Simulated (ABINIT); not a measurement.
# SnS (Pnma): a self-consistent loop beyond G0W0, cycle by cycle

Aim: iterate the self-energy on SnS (Pnma) and follow the gap from cycle to cycle.

Calculated with ABINIT 10.8.3; PBE and many-body steps on it, plane waves.

**The experiments to reproduce.**

- Gap 1.39 eV: fundamental direct gap E0 on the Gamma-X line (zigzag direction), approximate; spectroscopic ellipsometry; 27 K; bulk crystal (single crystal, temperature-gradient growth) (“Anisotropic Behavior of Excitons in Single Crystal alpha-SnS”, 2020, arxiv:2007.03449).

- Gap 1.28 eV: direct optical gap for light polarized along zigzag (x), Gamma-X valley, Tauc plot; polarized reflection/transmission, direct Tauc plot; 300 K; bulk crystal (“Accessing valley degree of freedom in bulk Tin(II) sulfide at room temperature”, 2018, pmc:5899090).

- Gap 1.05 eV: indirect optical gap; diffuse reflectance UV-Vis spectroscopy; ceramic (sintered textured pellet) (“Topotactic anion-exchange in thermoelectric nanostructured layered tin chalcogenides with reduced selenium content”, 2018, pmc:5939836).

- Gap 1.07 eV: experimental band gap of bulk SnS, quoted; ceramic (bulk SnS from earlier work) (quoted in “Enhanced Thermoelectric Performance of Tin(II) Sulfide Thin Films Prepared by Aerosol Assisted Chemical Vapor Deposition”, 2023, pmc:10131136).

- Gap 1.09 eV: fundamental indirect gap at room temperature; optical absorption; 300 K; bulk crystal (exfoliated Bridgman single crystal) (“Linear dichroism of the optical properties of SnS and SnSe van der Waals crystals”, 2024, arxiv:2409.17412).

This is a selection; 5 further reports are not listed.

## Step 1: Set-up

It takes space group Pnma (No. 62, orthorhombic). Conventional cell: a = 11.200 Å, b = 3.987 Å, c = 4.334 Å, α = 90.00°, β = 90.00°, γ = 90.00°. Nearest to Sn lie 3 S at 2.63 to 2.67 Å. Nearest to S lie 3 Sn at 2.63 to 2.67 Å. Farther neighbours and most contacts between anions are not listed.

The cell and positions come from the Crystallography Open Database and are kept as given unless a step says otherwise.

## Step 2: Empty states on the mesh, 1×4×4 mesh, 176 bands

This step: ABINIT 10.8.3; DFT, PBE, plane waves, norm-conserving pseudopotentials.

The sums over transitions need many empty states on a uniform mesh; this step solves for them.

run.abi

```
acell 3*1.0 Angstrom
rprim 
  11.200000000000 0.000000000000 0.000000000000
  0.000000000000 3.987000000000 0.000000000000
  0.000000000000 0.000000000000 4.334000000000
ntypat 2
znucl 50 16
natom 8
typat 1 1 1 1 2 2 2 2
xred 
  0.119400000000 0.250000000000 0.119800000000
  0.380600000000 0.750000000000 0.619800000000
  0.619400000000 0.250000000000 0.380200000000
  0.880600000000 0.750000000000 0.880200000000
  0.850800000000 0.250000000000 0.479300000000
  0.649200000000 0.750000000000 0.979300000000
  0.350800000000 0.250000000000 0.020700000000
  0.149200000000 0.750000000000 0.520700000000
pp_dirpath "pseudos"
pseudos "Sn.upf, S.upf"
ecut 38
ngkpt 1 4 4
nshiftk 1
shiftk 0 0 0
kptopt 1
chksymbreak 0
iscf -2
irdden 1
istwfk *1
nband 176
nbdbuf 16
tolwfr 1e-09
nstep 60
prtvol 0
indata_prefix "in"
outdata_prefix "out"
tmpdata_prefix "tmp"
```

On the command line:

```console
$ OMP_NUM_THREADS=1 mpirun -n 8 abinit run.abi > log
```

Numbers of over 12 decimals in the logs are rounded to 6 here.

Log:

```text
.Version 10.8.3 of ABINIT. v10.8.2 released Aug 2026.

 Symmetries : space group Pn m a (# 62); Bravais oP (primitive ortho.)
[... echo of the input left out ...]
== DATASET  1 ==================================================================
-   mpi_nproc: 8, omp_nthreads: 1 (-1 if OMP is not activated)
-    --> not optimal distribution: autoparal keyword recommended in input file <--

--- !DatasetInfo
iteration_state: {dtset: 1, }
dimensions: {natom: 8, nkpt: 9, mband: 176, nsppol: 1, nspinor: 1, nspden: 1, mpw: 14643, }
cutoff_energies: {ecut:  38.0, pawecutdg:  -1.0, }
[...]
1.43410    1.43436    1.43657    1.44913    1.44928    1.45404    1.47702    1.47888
   1.47917    1.48243    1.49256    1.50481    1.51234    1.51632    1.52130    1.52278
 prteigrs : prtvol=0 or 1, do not print more k-points.

== END DATASET(S) ==============================================================
================================================================================

 -outvars: echo values of variables after computation  --------
            nband         176
             nkpt           9
          spgroup          62
 [... the other variables as echoed above ...]

 Calculation completed.
```

Run time: 7.4 min. Hardware: 8 MPI ranks of Intel Xeon Platinum 8375C at 2.90GHz (Ice Lake), shared host; peak memory 1.1 GiB; 59 min of CPU time.

This step gave:

```yaml
gap: 1.028 eV
k_of_the_valence_top: 0, 0, 0.5
k_of_the_conduction_bottom: 0, 0, 0
least_direct_gap: 1.417 eV
k_points_computed: 9
lowest_point_of_the_top_converged_band_above_the_valence_top: 30.99 eV
```

On this mesh the gap is 1.028 eV.

The density comes from a self-consistent run that is not shown.

## Step 3: Screening, 1×4×4 mesh, 160 bands, screening to 89.8 eV

The RPA dielectric matrix is built and inverted for each q.

This step: RPA screening on PBE, plane waves, norm-conserving pseudopotentials.

Edit run.abi of step 2 so:

```diff
@@ -26,10 +26,11 @@
 chksymbreak 0
-iscf -2
-irdden 1
 istwfk *1
-nband 176
-nbdbuf 16
-tolwfr 1e-09
-nstep 60
-prtvol 0
+occopt 1
+irdwfk 1
+optdriver 3
+nband 160
+ecuteps 3.3
+inclvkb 2
+awtr 1
+symchi 1
 indata_prefix "in"
```

Log:

```text
.Version 10.8.3 of ABINIT. v10.8.2 released Aug 2026.

 Symmetries : space group Pn m a (# 62); Bravais oP (primitive ortho.)
[... echo of the input left out ...]
== DATASET  1 ==================================================================
-   mpi_nproc: 8, omp_nthreads: 1 (-1 if OMP is not activated)

--- !DatasetInfo
iteration_state: {dtset: 1, }
dimensions: {natom: 8, nkpt: 9, mband: 160, nsppol: 1, nspinor: 1, nspden: 1, mpw: 14643, }
cutoff_energies: {ecut:  38.0, pawecutdg:  -1.0, }
electrons: {nelect:   1.12000000E+02, charge:   0.00000000E+00, occopt:   1.00000000E+00, tsmear:   1.00000000E-02, }

 SCREENING: Calculation of the susceptibility and dielectric matrices

 Based on a program developped by R.W. Godby, V. Olevano, G. Onida, and L. Reining.
 Incorporated in ABINIT by V. Olevano, G.-M. Rignanese, and M. Torrent.
.Using double precision arithmetic ; gwpc =  8

[... cell and pseudopotentials left out ...]
--------------------------------------------------------------------------------

 ==== K-mesh for the wavefunctions ====
 Number of points in the irreducible wedge :     9
[... list of points left out ...]
 Together with  8 symmetry operations and time-reversal symmetry
 yields    16 points in the full Brillouin Zone.

 ==== Q-mesh for the screening function ====
 Number of points in the irreducible wedge :     9
[... list of points left out ...]
 Together with  8 symmetry operations and time-reversal symmetry
 yields    16 points in the full Brillouin Zone.

 setmesh: FFT mesh size selected  =    80x   30x   30
          total number of points  =        72000

 vcoul_init : cutoff-mode = AUXILIARY_FUNCTION
 q-points for optical limit:   1
     1)      0.000010    0.000020    0.000030

- screening: taking advantage of time-reversal symmetry
- Maximum band index for partially occupied states nbvw = 56
- Remaining bands to be divided among processors   nbcw = 104
- Number of bands treated by each node ~13

 Number of electrons calculated from density =  112.0000; Expected =  112.0000
 average of density, n =  0.085757
 r_s =    1.4067
 omega_plasma =   28.2481 [eV]

 calculating chi0 at frequencies [eV] :
  1    0.000000E+00    0.000000E+00
  2    0.000000E+00    2.824813E+01

--------------------------------------------------------------------------------
  q-point number  1        q = ( 0.000000, 0.000000, 0.000000) [r.l.u.]
--------------------------------------------------------------------------------
[... chi0 elements left out ...]
 For q-point:  0.000010 0.000020 0.000030
  dielectric constant =  13.1253
  dielectric constant without local fields =  14.9992

  Average fulfillment of the sum rule on Im[epsilon] for q-point    1 :     38.72  [%]
[... wings left out ...]
  q-point number  2        q = ( 0.000000, 0.250000, 0.000000) [r.l.u.]
--------------------------------------------------------------------------------
[... chi0 elements left out ...]
  Average fulfillment of the sum rule on Im[epsilon] for q-point    2 :     41.09  [%]

 [... 7 further q-points ...]
```

Wall time 8.6 min (8 MPI ranks); peak memory 8.2 GiB.

Numbers from this step:

```
ε∞ with local fields, on this mesh, along the program's q direction : 13.13
the same without local fields                                       : 15.00
plasma frequency                                                    : 28.25 eV
plane waves in the screening matrix                                 : 377
```

Local fields lower ε∞ by 12 %. On a Γ-centred mesh this coarse the value itself is usually too large, while a short band sum pulls it down.

## Step 4: G0W0

The self-energy is evaluated for the states that the input lists, and the levels follow from it, in one-shot runs by the linearised quasiparticle equation.

This step: G0W0 on PBE, plane waves, norm-conserving pseudopotentials.

Edit run.abi of step 3 so:

```diff
@@ -29,8 +29,19 @@
 irdwfk 1
-optdriver 3
+optdriver 4
 nband 160
+gwcalctyp 0
+ecutsigx 38
+symsigma 1
+nkptgw 3
+kptgw 
+  0.0000000000 0.0000000000 0.5000000000
+  0.0000000000 0.0000000000 0.0000000000
+  0.0000000000 0.2500000000 0.0000000000
+bdgw 
+  55 58
+  55 58
+  55 58
 ecuteps 3.3
-inclvkb 2
-awtr 1
-symchi 1
+irdscr 1
+ppmodel 1
 indata_prefix "in"
```

Log:

```text
.Version 10.8.3 of ABINIT. v10.8.2 released Aug 2026.

 Symmetries : space group Pn m a (# 62); Bravais oP (primitive ortho.)
[... echo of the input left out ...]
== DATASET  1 ==================================================================
-   mpi_nproc: 8, omp_nthreads: 1 (-1 if OMP is not activated)

--- !DatasetInfo
iteration_state: {dtset: 1, }
dimensions: {natom: 8, nkpt: 9, mband: 160, nsppol: 1, nspinor: 1, nspden: 1, mpw: 14643, }
cutoff_energies: {ecut:  38.0, pawecutdg:  -1.0, }
electrons: {nelect:   1.12000000E+02, charge:   0.00000000E+00, occopt:   1.00000000E+00, tsmear:   1.00000000E-02, }

 SIGMA: Calculation of the GW corrections

 Based on a program developped by R.W. Godby, V. Olevano, G. Onida, and L. Reining.
 Incorporated in ABINIT by V. Olevano, G.-M. Rignanese, and M. Torrent.
.Using double precision arithmetic ; gwpc =  8

[... cell and pseudopotentials left out ...]
--------------------------------------------------------------------------------

 ==== K-mesh for the wavefunctions ====
 Number of points in the irreducible wedge :     9
[... list of points left out ...]
 Together with  8 symmetry operations and time-reversal symmetry
 yields    16 points in the full Brillouin Zone.

 ==== Q-mesh for screening function ====
 Number of points in the irreducible wedge :     9
[... list of points left out ...]
 Together with  8 symmetry operations and time-reversal symmetry
 yields    16 points in the full Brillouin Zone.

 vcoul_init : cutoff-mode = AUXILIARY_FUNCTION
 q-points for optical limit:   1
     1)      0.000010    0.000020    0.000030
 setmesh: FFT mesh size selected  =   128x   50x   54
          total number of points  =       345600

 Number of electrons calculated from density =  112.0000; Expected =  112.0000
 average of density, n =  0.085757
 r_s =    1.4067
 omega_plasma =   28.2481 [eV]

 === KS Band Gaps ===
  >>>> For spin  1
   Minimum direct gap =   1.4176 [eV], located at k-point      :   0.0000  0.2500  0.0000
   Fundamental gap    =   1.0284 [eV], Top of valence bands at :   0.0000  0.0000  0.5000
                                       Bottom of conduction at :   0.0000  0.0000  0.0000
 SIGMA fundamental parameters:
 PLASMON POLE MODEL  1
 number of plane-waves for SigmaX                14641
 number of plane-waves for SigmaC and W            377
 number of plane-waves for wavefunctions         14641
 number of bands                                   160
 number of independent spin polarizations            1
 number of spinorial components                      1
 number of k-points in IBZ                           9
 number of q-points in IBZ                           9
 number of symmetry operations                       8
 number of k-points in BZ                           16
 number of q-points in BZ                           16
 number of frequencies for dSigma/dE                 9
 frequency step for dSigma/dE [eV]                0.25
 number of omega for Sigma on real axis              0
 max omega for Sigma on real axis  [eV]           0.00
 zcut for avoiding poles [eV]                     0.10

 EPSILON^-1 parameters (SCR file):
 dimension of the eps^-1 matrix on file            377
 dimension of the eps^-1 matrix used               377
 number of plane-waves for wavefunctions         14641
 number of bands                                   160
 number of q-points in IBZ                           9
 number of frequencies                               2
 number of real frequencies                          1
 number of imag frequencies                          1

 matrix elements of self-energy operator (all in [eV])

 Perturbative Calculation

--- !SelfEnergy_ee
iteration_state: {dtset: 1, }
kpoint     : [   0.000,    0.000,    0.500, ]
spin       : 1
KS_gap     :    1.595
QP_gap     :    1.855
Delta_QP_KS:    0.260
data: !SigmaeeData |
     Band     E0 <VxcDFT>   SigX SigC(E0)      Z dSigC/dE  Sig(E)    E-E0       E
       55   6.424 -13.143 -13.823   1.019   0.787  -0.270 -12.876   0.267   6.691
       56   6.424 -13.143 -13.823   1.019   0.787  -0.270 -12.876   0.267   6.691
       57   8.019 -11.383  -7.914  -2.810   0.799  -0.251 -10.856   0.527   8.546
       58   8.019 -11.383  -7.914  -2.810   0.799  -0.251 -10.856   0.527   8.546

--- !SelfEnergy_ee
iteration_state: {dtset: 1, }
kpoint     : [   0.000,    0.000,    0.000, ]
spin       : 1
KS_gap     :    1.475
QP_gap     :    1.935
Delta_QP_KS:    0.460
data: !SigmaeeData |
     Band     E0 <VxcDFT>   SigX SigC(E0)      Z dSigC/dE  Sig(E)    E-E0       E
       55   5.715 -12.860 -15.110   2.245   0.772  -0.295 -12.864  -0.004   5.710
       56   5.977 -13.082 -15.045   2.060   0.774  -0.292 -13.007   0.075   6.053
[...]
--- !SelfEnergy_ee
iteration_state: {dtset: 1, }
kpoint     : [   0.000,    0.250,    0.000, ]
spin       : 1
KS_gap     :    1.418
QP_gap     :    1.658
Delta_QP_KS:    0.240
data: !SigmaeeData |
     Band     E0 <VxcDFT>   SigX SigC(E0)      Z dSigC/dE  Sig(E)    E-E0       E
[...]
56   6.266 -13.389 -14.587   1.446   0.782  -0.278 -13.196   0.193   6.459
       57   7.684 -10.738  -7.293  -2.902   0.799  -0.252 -10.305   0.433   8.117
       58   7.943 -10.945  -6.848  -3.373   0.799  -0.252 -10.367   0.579   8.522

== END DATASET(S) ==============================================================
================================================================================

 -outvars: echo values of variables after computation  --------
           etotal      0.0000000000E+00
            nband         160
             nkpt           9
          spgroup          62
 [... the other variables as echoed above ...]

 Calculation completed.
```

Run time: 59 s. Hardware: 8 MPI ranks; peak memory 5.4 GiB.

Numbers from this step:

```
G0W0 gap on the points computed              : 1.297 eV
starting gap on the mesh                     : 1.028 eV
k of the valence top                         : 0, 0, 0.5
k of the conduction bottom                   : 0, 0, 0
Z at the valence top                         : 0.787
Z at the conduction bottom                   : 0.799
least direct G0W0 gap on the computed points : 1.658 eV
```

The gap on the mesh goes from 1.03 eV to 1.30 eV, a correction of +0.27 eV.

(Part 1 of 2 ends here.)

[Paths, hosts, dates, memory and timing lines, banners, echoed tables and standing remarks are left out of the program output.]

[Logs are printed without paths, hosts, clocks, repeated set-up lines and the standing remarks that a program may print on its own settings, such as how far it seeks lower states.]

[Runs of the session that timed out or met a known fault of the program may be left out.]

[Hosts, paths, dates, database ids (printed as entryN), source tags and the programs' standing remarks are cut or masked in the printed files.]

[G0W0 gaps are taken among the corrected bands and points alone; a level outside them can change the order at an edge.]

[Where the unnamed code stands beside ABINIT at settings called matched, ABINIT's density can come from a denser mesh and the files from another edition; pairs whose starting gaps differed by over 0.03 eV were left out, so agreement reads better than it is.]
